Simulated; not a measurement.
# Li_La in LiLaO2 (P2_1/c), charge −1, part 2 of 2

One charge state (−1) of a antisite in LiLaO2 (P2_1/c), run in a cell of 64 host atoms with 1 La taken out and 1 Li put in.

Plane-wave PAW DFT, PBEsol; relaxation and single points of a defect supercell at fixed charge in a uniform background.

So far: The structure; Geometry, PBEsol.

**2. Geometry, PBEsol (continued)**

Level of this step: plane-wave PAW DFT, PBEsol; relaxation of all atoms of a defect supercell at fixed charge in a uniform background.

Step by step:

| step | energy less that of the first step (eV) | largest force component (eV/Å) |
| --- | --- | --- |
| 1 | 0.0000 | 1.4033 |
| 2 | -0.4299 | 1.8300 |
| 3 | -1.2695 | 0.3325 |
| 4 | -1.4197 | 0.2837 |
| 5 | -1.5470 | 0.1496 |
| 6 | -1.6031 | 0.1116 |
| 7 | -1.6420 | 0.1460 |
| 8 | -1.6625 | 0.1229 |
| 9 | -1.6787 | 0.1438 |
| 10 | -1.6863 | 0.0642 |
| 11 | -1.6884 | 0.0188 |
| 12 | -1.6884 | 0.0188 |

The atoms that moved most (Å, from the sites as typed, ahead of the random displacement, the mean shift of all atoms taken out):

| atom | dx | dy | dz | length |
| --- | --- | --- | --- | --- |
| Li17 | -0.649 | -0.339 | -0.330 | 0.803 |
| Li12 | -0.080 | -0.102 | -0.667 | 0.679 |
| Li7 | 0.141 | -0.272 | 0.052 | 0.311 |
| O34 | 0.193 | -0.112 | -0.065 | 0.232 |
| Li2 | -0.202 | 0.056 | -0.063 | 0.219 |
| Li9 | 0.016 | 0.004 | 0.217 | 0.217 |
| O40 | 0.040 | 0.150 | 0.095 | 0.182 |
| O41 | 0.075 | 0.152 | -0.016 | 0.170 |

The largest force component ends at 0.0188 eV/Å, within the tolerance of 0.02 eV/Å. The energy fell by 1.69 eV, counted from the randomly displaced start.

Neighbours of Li17 at the end:

| atom | distance (Å) |
| --- | --- |
| O49 | 1.934 |
| O61 | 1.952 |
| O57 | 2.199 |
| Li1 | 2.410 |
| Li7 | 2.731 |
| Li15 | 2.820 |
| Li9 | 2.926 |
| Li12 | 3.015 |
| O34 | 3.028 |

**3. Single point on the relaxed structure**

Defect states can disperse in a cell of this size, so the energy is taken again at a 2×2×2 shifted mesh, on the relaxed structure. This run also reports how far each state near the gap is spread, and the spin density at the nuclei.

The sampling is now a 2×2×2 shifted mesh.

File qm1_M1.point/input.yaml:

```yaml
crystal:
  checkpoint: "../qm1_M1.relax.run"
  host: checkpoint
total_charge: -1
basis:
  ecutwfc: 420
  xc_grid: 2
hamiltonian:
  xc: pbesol
kpoints:
  mp_grid: { grid: [2, 2, 2], shift: [0.5, 0.5, 0.5] }
magnetization:
  spin_polarized: true
  initial_magnetization: 1
  spin_locking: { lock_magnetization: hard }
scf:
  occupations: { method: fermi_dirac, width: 0.01 }
  max_iter: 100
output:
  forces: true
  eigenvalues: true
  charged_corrections:
    epsilon: [4.5, 4.58, 4.51]
    static_epsilon: [[20.94, 0.0, 1.74], [0.0, 19.87, 0.0], [1.74, 0.0, 23.55]]
    defect_position: [0.313469, 0.497877, 0.614032]
  eigenstates: { localisation: true }
  populations: true
  efg: {}
  band_densities: [{ bands: [v1, v1] }, { bands: [c1, c1] }]
  write_density: true
  write_potential: true
  volumetric_format: npy
  elf: true
checkpoint:
  read: "../qm1_M1.relax.run"
  write: "../qm1_M1.point.run"
  compress: false
  write_wavefunctions: false
  write_every: 100000
```

On the command line:

```
dft run input.yaml --threads 4 --pin off --max-ram 7536MiB --backend cpu --events-out ev --progress --plain --runs-dir out
```

Numbers of over 12 decimals in the logs are rounded to 6 here.

What it wrote:

```text
[...]
crystal.checkpoint: the structure is that of <dir>, a `relax` run, at its step 12: its result, under pbesol at a charge of -1 e; 64 atoms read, 0 with a starting moment; crystal.structure_sha256 for this input is
La: projections on atomic orbitals take those of the free atom [Kr 4d10] 4f0 5s2 5p6 5d1 6s2, of charge +0.00 (hamiltonian.pseudopotentials.projection_atoms); the dataset's partial waves leave at most 1.9e-5 of an orbital's norm unspanned inside its sphere
La: output.efg is read without spin–orbit coupling, which moves field gradients at and beside such atoms by some per cent and up to a factor of two; PAW files take it under magnetization.noncollinear and magnetization.spin_orbit
[...]
Crystal: 64 atoms, lattice volume = 819.245 Å³
Basis set: ecut = 420 eV, 16015 PW (Γ), exchange–correlation on 150×128×150 points (8 copies of the dense FFT grid, shifted against one another)
Bands: 269, of which v1, the nominal top of the filled ones, is band 205 counted from 1 (204 counted from 0)
Symmetry: 1 space group operations
[...]
k-points: 4 of 8 (time reversal used)
[...]
Starting moments: Σ|m| = 1 μB on 64 of 64 sites; this step starts from the density that it was given
[...]
SCF iter   1: F=—  HF=-113902.715962 eV  |F-HF|=—  |Δ(HF+E_count)|=         —  Δρ=1.87e-3 (↑8.75e-5 ↓1.87e-3)  dr2=3.34e-2  dr2_m=6.69e-3  M=1.000 μB ∫|m|=1.133 μB  β_m=0.30  ethr=8.33e-6  ⟨swp⟩=11.2  Hψ=15026  notcnv=0
[...]
spin=Collinear: Kerker preconditioning applied to the charge; magnetization (m = ρ↑ − ρ↓) channel mixes plain (no charge-response kernel on spin).
SCF iter   2: F=—  HF=-113902.714161 eV  |F-HF|=—  |Δ(HF+E_count)|=   1.80e-3  Δρ=9.90e-4 (↑3.08e-4 ↓9.90e-4)  dr2=7.62e-3  dr2_m=2.36e-3  M=1.000 μB ∫|m|=1.131 μB  β_m=0.40  ethr=8.15e-6  ⟨swp⟩=3.0  Hψ=2579  notcnv=0
[...]
SCF iter  17: F=-113902.713337 eV  HF=-113902.713337 eV  |F-HF|=2.59e-9  |Δ(HF+E_count)|=  8.00e-10  Δρ=3.86e-7 (↑1.79e-7 ↓3.86e-7)  dr2=3.34e-9  dr2_m=2.42e-10  M=1.000 μB ∫|m|=1.132 μB  ethr=2.21e-12  ⟨swp⟩=6.0  Hψ=9460  notcnv=0
SCF 1 converged in 17 iterations: F = -113902.713337 eV  dr2 = 3.34e-9
[...]
SCF converged after 17 iterations
Stability checked in part: among states of this total moment the steps that led to this state did not find it unstable. No probe was made; neither looks for a lower state of another moment (fixed_total_moment; see scf.lower_state_search)
Magnetization: 1.0000 μB (205.0000 up, 204.0000 down)
Absolute magnetization: 1.1341 μB (∫|ρ↑−ρ↓|, with the PAW one-centre terms)
[...]
Per-site moments (μB) at R_I (Å): [(-0.000119268, 0.767212), (-0.000195528, 0.796682), (-0.00018989, 0.782651), [... 61 left out ...]
Free energy (F): -113902.713337 eV
[...]
Internal energy: -113902.707353 eV  (E = F + TS)
E sigma→0 (E₀):  -113902.710345 eV
Entropy (-TS):   -0.005985 eV (-0.094 meV/atom)
Fermi energy:    8.084832 (↑ 10.085943, ↓ 8.055489) eV
[...]
--- Forces (eV/Å), atoms counted from 1 ---
  atom   1  Li     0.00924131     0.00611556    -0.00288201
  atom   2  Li     0.01447047    -0.00711332    -0.02119949
  [... 4 atoms left out ...]
  atom   7  Li    -0.01307154    -0.00105747    -0.00448029
  [... 4 atoms left out ...]
  atom  12  Li    -0.02040018     0.00215758    -0.00140520
  [... 4 atoms left out ...]
  atom  17  Li    -0.01792878     0.00512110    -0.00660075
  [... 16 atoms left out ...]
  atom  34  O     -0.02941675     0.02358697     0.02371944
  [... 5 atoms left out ...]
  atom  40  O     -0.01501794    -0.04510993     0.00209028
  atom  41  O     -0.01960611    -0.00310807     0.00670430
  [... 4 atoms left out ...]
  atom  46  O      0.01646780     0.06766169     0.02341931
  [... 2 atoms left out ...]
  atom  49  O     -0.00030035     0.01520627     0.01345141
  [... 7 atoms left out ...]
  atom  57  O      0.00589446    -0.00137097    -0.01617873
  [... 3 atoms left out ...]
  atom  61  O      0.01259913     0.00254132    -0.01031243
  [... 3 atoms left out ...]
  max |Σ_I F_I| component: 1.23e-5 eV/Å
--- PAW observables at the nuclei: V_zz in 10²¹ V/m², potentials from the cell's mean, atoms counted from 1 ---
  [... 12 lines on atoms farther from the defect left out ...]
  atom   7  Li V_zz =    -0.107444   η = 0.4788   by run symmetry: allowed
            electrostatic potential = -173.690669 V   contact ρ = 93.055529 e/Å³   contact ρ_s (e/Å³): all electrons -0.001745, valence -0.001716
  [... 8 lines on atoms farther from the defect left out ...]
  atom  12  Li V_zz =    -0.163848   η = 0.5050   by run symmetry: allowed
[...]
atom  17  Li V_zz =    -0.236239   η = 0.7626   by run symmetry: allowed
[...]
atom  34  O  V_zz =    -1.376642   η = 0.2961   by run symmetry: allowed
[...]
atom  40  O  V_zz =    +1.184265   η = 0.2658   by run symmetry: allowed
[...]
atom  41  O  V_zz =    -0.813381   η = 0.5207   by run symmetry: allowed
[...]
atom  46  O  V_zz =    -0.863335   η = 0.8883   by run symmetry: allowed
[...]
atom  49  O  V_zz =    +1.844612   η = 0.7359   by run symmetry: allowed
[...]
atom  57  O  V_zz =    -1.308969   η = 0.5068   by run symmetry: allowed
[...]
atom  61  O  V_zz =    -1.275436   η = 0.6973   by run symmetry: allowed
[...]
--- Charged-cell corrections in eV (Makov–Payne, q = -1.000 e, ε = [4.500, 4.580, 4.510] of the electrons, [[20.940, 0.000, 1.740], [0.000, 19.870, 0.000], [1.740, 0.000, 23.550]] with the ions) ---
[...]
F Makov-Payne    = n/a  (the rows are of the electrons' constant alone; dft place-levels tells what screens the charge)
[...]
--- Band table (eV; the first three rows and the last of 8) ---
[...]
[... further k-points left out ...]
--- Löwdin populations: 64 sites ---
  site symbol       q [e]    m [muB]
     0     Li      2.2657    -0.0005
     1     Li      2.2531    -0.0009
  [... 4 atoms left out ...]
     6     Li      2.2619    -0.0006
  [... 4 atoms left out ...]
    11     Li      2.2640    -0.0005
  [... 4 atoms left out ...]
    16     Li      2.2366    -0.0007
  [... 16 atoms left out ...]
    33      O      6.7072     0.0673
  [... 5 atoms left out ...]
    39      O      6.6850     0.0308
    40      O      6.6822     0.0511
  [... 4 atoms left out ...]
    45      O      6.7045     0.0544
  [... 2 atoms left out ...]
    48      O      6.8580     0.0120
  [... 7 atoms left out ...]
    56      O      6.9119     0.0084
  [... 3 atoms left out ...]
    60      O      6.8561     0.0433
  [... 3 atoms left out ...]
  spilling = 0.004745 (of n_electrons = 409.000000)
--- Band densities, each state counted as filled ---
  window                                       electrons  max residual (eV)  cut levels
  bands: [v1, v1]                    1.000000 + 1.000000             6.6e-5           0
  bands: [c1, c1]                    1.000000 + 1.000000             1.3e-4           0
```

Run time: 3.7 min. Hardware: 4 threads of Arm Neoverse V2, shared host; peak memory 4.7 GiB; 14 min of CPU time.

In the SCF lines HF is the Harris–Foulkes energy and dr2 the Hartree energy of the density residual, in eV; the loop may stop once dr2 is under the threshold and the program's other checks hold. Hψ counts applications of the Hamiltonian.

Under PBEsol at a 2×2×2 shifted mesh the largest force component on this structure is 0.07 eV/Å.

From eigenstates.tsv, first k-point; energies on the run's zero. The participation number counts the atoms that a state is spread over, of 64; bands count from 0.

| spin | band | energy (eV) | occupation | participation | largest share on | share |
| --- | --- | --- | --- | --- | --- | --- |
| down | 198 | 7.823 | 1.00 | 30.4 | O49 | 0.08 |
| down | 199 | 7.856 | 1.00 | 33.2 | O39 | 0.07 |
| down | 200 | 7.878 | 1.00 | 33.9 | O48 | 0.06 |
| down | 201 | 7.930 | 1.00 | 23.6 | O46 | 0.11 |
| down | 202 | 7.960 | 1.00 | 24.0 | O46 | 0.10 |
| down | 203 | 8.038 | 0.85 | 33.1 | O46 | 0.06 |
| down | 204 | 8.090 | 0.03 | 30.3 | O62 | 0.07 |
| down | 205 | 12.195 | 0.00 | 37.2 | La21 | 0.05 |
| down | 206 | 12.241 | 0.00 | 32.2 | La25 | 0.06 |
| down | 207 | 12.278 | 0.00 | 32.6 | La23 | 0.08 |
| down | 208 | 12.351 | 0.00 | 34.5 | La18 | 0.07 |
| up | 199 | 7.807 | 1.00 | 32.9 | O39 | 0.06 |
| up | 200 | 7.827 | 1.00 | 34.5 | O48 | 0.06 |
| up | 201 | 7.871 | 1.00 | 23.9 | O46 | 0.12 |
| up | 202 | 7.901 | 1.00 | 26.0 | O46 | 0.08 |
| up | 203 | 7.971 | 1.00 | 34.9 | O46 | 0.05 |
| up | 204 | 8.006 | 1.00 | 34.3 | O34 | 0.05 |
| up | 205 | 12.194 | 0.00 | 37.2 | La21 | 0.05 |
| up | 206 | 12.239 | 0.00 | 32.3 | La20 | 0.06 |
| up | 207 | 12.276 | 0.00 | 32.6 | La23 | 0.08 |
| up | 208 | 12.349 | 0.00 | 34.5 | La18 | 0.07 |
| up | 209 | 12.391 | 0.00 | 34.3 | La21 | 0.06 |

Löwdin populations of the atoms near the centre, and their excess over far atoms of the same element, which can also hold differences between inequivalent host sites (the log counts sites from 0):

| atom | distance from the centre (Å) | electrons | excess |
| --- | --- | --- | --- |
| Li17 | 0.81 | 2.237 | -0.025 |
| O49 | 2.44 | 6.858 | 0.169 |
| Li7 | 2.45 | 2.262 | 0.001 |
| O61 | 2.46 | 6.856 | 0.167 |
| O57 | 2.47 | 6.912 | 0.223 |
| O46 | 2.61 | 6.704 | 0.016 |
| O41 | 2.70 | 6.682 | -0.007 |
| O40 | 2.71 | 6.685 | -0.004 |

The largest moments in the atoms' spheres: O44 0.06, O34 0.06, O62 0.05, O37 0.05, O46 0.05, O41 0.04 μB.

Contact couplings A = (2/3) μ0 ge μB gN μN ρs / (2S h), for each element's most abundant magnetic isotope:

| atom | isotope | distance from the centre (Å) | contact spin density (e/Å³) | A (MHz) |
| --- | --- | --- | --- | --- |
| La22 | 139La | 3.82 | -0.0904 | -8.5 |
| La21 | 139La | 4.79 | -0.0841 | -7.9 |
| La26 | 139La | 3.65 | -0.0810 | -7.6 |
| La27 | 139La | 3.86 | -0.0702 | -6.6 |
| La29 | 139La | 4.91 | -0.0697 | -6.6 |
| La20 | 139La | 5.80 | -0.0679 | -6.4 |
| La18 | 139La | 5.81 | -0.0674 | -6.4 |
| La30 | 139La | 3.52 | -0.0648 | -6.1 |
| La31 | 139La | 3.59 | -0.0566 | -5.3 |
| La25 | 139La | 3.81 | -0.0503 | -4.7 |

Spin density in the ac plane at fractional y = 0.498, through the centre, with atoms of Li and La and O within 0.45 Å of it.

Values in units of 1e-2 e/Å³, 13 rows by 16 columns, each cell a mean:
```
0.0 0.0 0.0 0.0 0.0 0.0 0.1 0.1 0.0 0.0 0.0 0.1 0.2 0.0 0.0 0.0
0.0 0.0 0.0 0.1 0.0 0.5 4.7 0.7 0.0 0.0 0.0 1.1 1.0 0.0 0.0 0.0
0.0 0.0 0.0 0.0 0.0 0.4 0.9 0.1 0.0 0.0 0.0 0.2 0.1 0.0 0.0 0.0
0.0 0.4 0.2 0.0 0.0 0.0 0.0 0.0 0.0 0.0 0.0 0.0 0.0 0.0 0.0 0.0
1.0 4.6 0.7 0.0 0.0 0.0 0.0 0.0 0.0 0.0 0.0 0.5 1.6 0.1 0.0 0.0
0.2 0.4 0.0 0.0 0.0 0.0 0.0 0.0 0.0 0.0 0.0 0.3 0.4 0.0 0.0 0.0
0.0 0.0 0.0 0.0 0.1 0.0 0.0 0.0 0.0 0.0 0.0 0.0 0.0 0.0 0.0 0.0
0.0 0.0 0.1 1.3 1.3 0.0 0.0 0.0 0.0 0.0 0.0 0.0 0.0 0.0 0.6 0.3
0.0 0.0 0.1 1.0 0.4 0.0 0.0 0.0 0.0 0.0 0.0 0.0 0.0 0.3 2.1 0.4
0.0 0.0 0.0 0.0 0.0 0.0 0.0 0.0 0.0 0.0 0.0 0.0 0.0 0.0 0.0 0.0
0.0 0.0 0.0 0.1 0.8 0.2 0.0 0.0 0.0 1.4 0.7 0.0 0.0 0.0 0.0 0.0
0.0 0.0 0.0 1.2 2.6 0.1 0.0 0.0 0.2 1.6 0.3 0.0 0.0 0.0 0.0 0.0
0.0 0.0 0.0 0.1 0.1 0.0 0.0 0.0 0.0 0.0 0.0 0.0 0.0 0.0 0.0 0.0
```
Columns run along a (11.0 Å), rows up along c (11.0 Å). Atoms in or near the plane, at fractional coordinates: Li at (0.50, 0.75), La at (0.82, 0.11), La at (0.19, 0.88), La at (0.69, 0.39), O at (0.63, 0.17), O at (0.38, 0.85), O at (0.87, 0.34), O at (0.78, 0.65).

ELF in the ac plane at fractional y = 0.498, through the centre, with atoms of Li and La and O within 0.45 Å of it. It is the smooth field of the valence electrons, not physical close to the nuclei.

Values, 13 rows by 16 columns, each cell a mean:
```
0.10 0.13 0.57 0.68 0.68 0.22 0.62 0.60 0.23 0.05 0.13 0.41 0.54 0.40 0.08 0.07
0.09 0.50 0.52 0.34 0.61 0.54 0.77 0.76 0.27 0.04 0.46 0.80 0.79 0.44 0.06 0.11
0.06 0.42 0.67 0.60 0.22 0.59 0.67 0.29 0.33 0.09 0.31 0.54 0.34 0.09 0.04 0.05
0.17 0.43 0.40 0.14 0.04 0.15 0.10 0.03 0.11 0.04 0.06 0.17 0.35 0.28 0.07 0.11
0.69 0.81 0.70 0.22 0.01 0.01 0.04 0.15 0.16 0.07 0.23 0.70 0.80 0.57 0.05 0.15
0.56 0.63 0.34 0.04 0.06 0.05 0.09 0.23 0.07 0.04 0.39 0.70 0.62 0.30 0.05 0.21
0.09 0.08 0.06 0.22 0.33 0.24 0.07 0.07 0.05 0.06 0.32 0.51 0.44 0.10 0.18 0.16
0.25 0.04 0.35 0.74 0.79 0.48 0.07 0.15 0.13 0.39 0.62 0.41 0.71 0.36 0.75 0.69
0.11 0.03 0.46 0.76 0.62 0.20 0.06 0.09 0.08 0.56 0.64 0.65 0.37 0.68 0.78 0.64
0.04 0.03 0.16 0.22 0.12 0.09 0.03 0.04 0.06 0.21 0.38 0.20 0.11 0.36 0.33 0.11
0.07 0.05 0.07 0.34 0.61 0.47 0.05 0.06 0.31 0.71 0.75 0.31 0.54 0.68 0.66 0.12
0.15 0.07 0.33 0.76 0.80 0.55 0.07 0.11 0.57 0.79 0.59 0.48 0.55 0.33 0.66 0.12
0.07 0.05 0.25 0.43 0.34 0.12 0.08 0.09 0.17 0.31 0.13 0.47 0.66 0.56 0.20 0.07
```
Columns run along a (11.0 Å), rows up along c (11.0 Å). Atoms in or near the plane, at fractional coordinates: Li at (0.50, 0.75), La at (0.82, 0.11), La at (0.19, 0.88), La at (0.69, 0.39), O at (0.63, 0.17), O at (0.38, 0.85), O at (0.87, 0.34), O at (0.78, 0.65).

Electrostatic potential energy in the ac plane at fractional y = 0.498, through the centre, with atoms of Li and La and O within 0.45 Å of it. With pseudopotentials it is smooth inside the atoms' cores, unlike the true potential.

Ten even steps from '_' (-32 eV) to '@' (13 eV), each cell a mean:
```
@@@@@@%%##++==--++##%%@@@@@@@@@@@@@@@@@@@@@@@@%%%%@@@@@@@@@@@@
@@@@@@##--______..**%%@@##++##@@@@@@@@@@@@@@%%**##@@@@@@@@@@@@
@@@@%%==__--++__..##%%++....**@@@@@@@@@@@@@@==::++@@@@@@@@@@@@
@@@@##::__......++%%%%==::==%%@@%%%%%%@@@@%%++++%%@@@@@@@@@@@@
@@%%##==....--**%%@@@@@@%%@@@@##++++##@@@@@@@@@@@@@@@@@@@@@@@@
@@@@%%######%%%%@@@@@@@@@@@@%%**==++%%@@@@@@@@@@@@@@@@@@@@%%%%
@@@@@@@@@@@@@@@@@@@@@@@@@@@@@@%%##%%@@@@@@@@@@@@@@@@@@%%##++**
@@%%**++%%@@@@@@@@@@@@@@@@@@@@@@@@@@@@@@@@@@@@%%##@@@@%%****%%
@@++::--%%@@@@@@@@@@%%@@@@@@@@@@@@@@@@@@@@@@++::--%%@@@@%%%%@@
@@##**%%@@@@@@@@%%####%%@@@@@@@@%%%%%%@@@@%%--::**@@@@@@@@@@@@
@@@@@@@@@@@@@@@@%%##%%@@@@@@@@@@%%%%@@@@@@@@%%%%@@@@@@@@@@@@@@
@@@@@@@@@@@@@@@@@@@@@@@@@@@@@@@@@@@@@@@@%%%%####%%@@@@@@@@@@@@
@@@@@@@@@@@@@@@@@@@@@@@@@@@@@@@@@@@@@@%%++--::--**%%@@@@@@@@@@
@@@@@@@@@@@@@@%%%%@@@@@@@@@@@@@@@@@@##==__..____==%%@@@@%%%%@@
@@@@@@@@@@@@##--==@@@@@@@@@@@@@@@@%%++__..**..__++%%%%--..==@@
@@%%%%%%@@@@##++##@@@@@@@@@@@@@@@@%%==________==##@@**....**@@
%%####%%@@@@@@@@@@@@@@@@@@@@@@@@@@%%**--::--**%%@@@@%%**##@@@@
%%%%%%@@@@@@@@@@@@@@@@@@@@@@%%%%@@%%%%%%%%%%@@@@@@@@@@@@@@@@@@
@@@@@@@@@@@@@@@@@@@@@@@@%%##**%%@@@@@@@@@@@@@@@@%%******##%%@@
@@@@@@@@@@@@@@@@%%@@@@@@%%**##%%@@@@++==##@@%%##--..__..++%%@@
@@@@@@@@@@@@@@++--**@@@@%%%%@@@@@@**::::##@@##::__--..__==%%@@
@@@@@@@@@@@@%%--==%%@@@@@@@@@@@@@@%%**##@@%%++__..==....**%%@@
@@@@@@@@@@@@@@%%@@@@@@@@@@@@@@@@@@@@@@@@@@%%++..____::**%%@@@@
@@@@@@@@@@@@%%%%%%@@@@@@@@@@@@@@@@@@@@@@@@%%##++++++##%%@@@@@@
```
Columns run along a (11.0 Å; values clipped at the 3rd and 97th percentile), rows up along c (11.0 Å). Atoms in or near the plane, at fractional coordinates: Li at (0.50, 0.75), La at (0.82, 0.11), La at (0.19, 0.88), La at (0.69, 0.39), O at (0.63, 0.17), O at (0.38, 0.85), O at (0.87, 0.34), O at (0.78, 0.65).

From the caveats of place-levels on the PBEsol run of this state at a 2×2×2 shifted mesh, each cut to its opening words:

- charge −1 (1 μB): it parts from the run at its places by a charge that spreads by about 3.5 Å along one vector (1.3 Å or more is wide), by its potential at epsilon [4.5, 4.58, [...]
- charge −1 (1 μB): its displacements don't fall off away from the defect: farther atoms stand 0.04 Å off the host's places
- charge −1 (1 μB): its moments are held at its close (magnetization.spin_locking), by a field of 0.029 eV a Bohr magneton, and its energy and levels are of the state that this [...]

**4. Results**

```
charge                                                                 : −1
total moment                                                           : 1.00 μB, locked in the input
energy gained in the first finished relaxation of this state as set up : 1.69 eV, from the randomly displaced start
largest displacement from the ideal sites                              : 0.80 Å
neighbours of Li17                                                     : O 1.93, O 1.95, O 2.20, Li 2.41, Li 2.73, Li 2.82 Å
move of Li17 off its site                                              : 0.80 Å
states at the filling edge                                             : filled in part
largest moment in an atom's sphere                                     : 0.06 μB on O44; 1 other comes within a tenth of that
```

**Reading.** At charge −1 the cell relaxes by 1.69 eV from its start (a figure that depends in part on that start) in its first finished relaxation; after the last one (PBEsol) atoms stand up to 0.80 Å from the ideal sites. place-levels (PBEsol) holds charge −1 at 1 μB, and puts (0/−1) at 0.00 eV (with band filling) and (−1/−2) at 0.13 eV above the valence top, with a gap of 3.74 eV. The energy fell by 1.688 eV from the randomly displaced start; against the sites as typed, Li17 ends farthest off, by 0.80 Å, once the mean shift is taken out. Li17 ends 0.81 Å from where it was put, so the defect's name tells the start alone. Against a neutral run at the same places, place-levels reads the difference in charge as wide (3.53 Å where it is widest against the cell, wide from 1.27 Å); the carrier so read can be that of either run. Under PBEsol at a 2×2×2 shifted mesh, some levels at the filling edge are filled in part, under a smearing of 0.01 eV. Under PBEsol the spin or a carrier reads as spread out; as far as it is, those hyperfine couplings shrink as the cell grows and aren't those of a centre alone. Keep in mind: PBEsol makes the gap too small and tends to spread out bound carriers; spin–orbit coupling, which can matter with heavy atoms, is left out.

[Logs are printed without paths, hosts, clocks, repeated set-up lines and the standing remarks that a program may print on its own settings, such as how far it seeks lower states.]

[Hosts, paths, dates, database ids (printed as entryN), source tags and the programs' standing remarks are cut or masked in the printed files.]

[A defect's name tells the site on which it was built; relaxed atoms can leave that site.]

[For some hosts the program warned that the k-mesh of the response run may be too coarse for force constants and the static dielectric constant; such warnings are not shown here.]
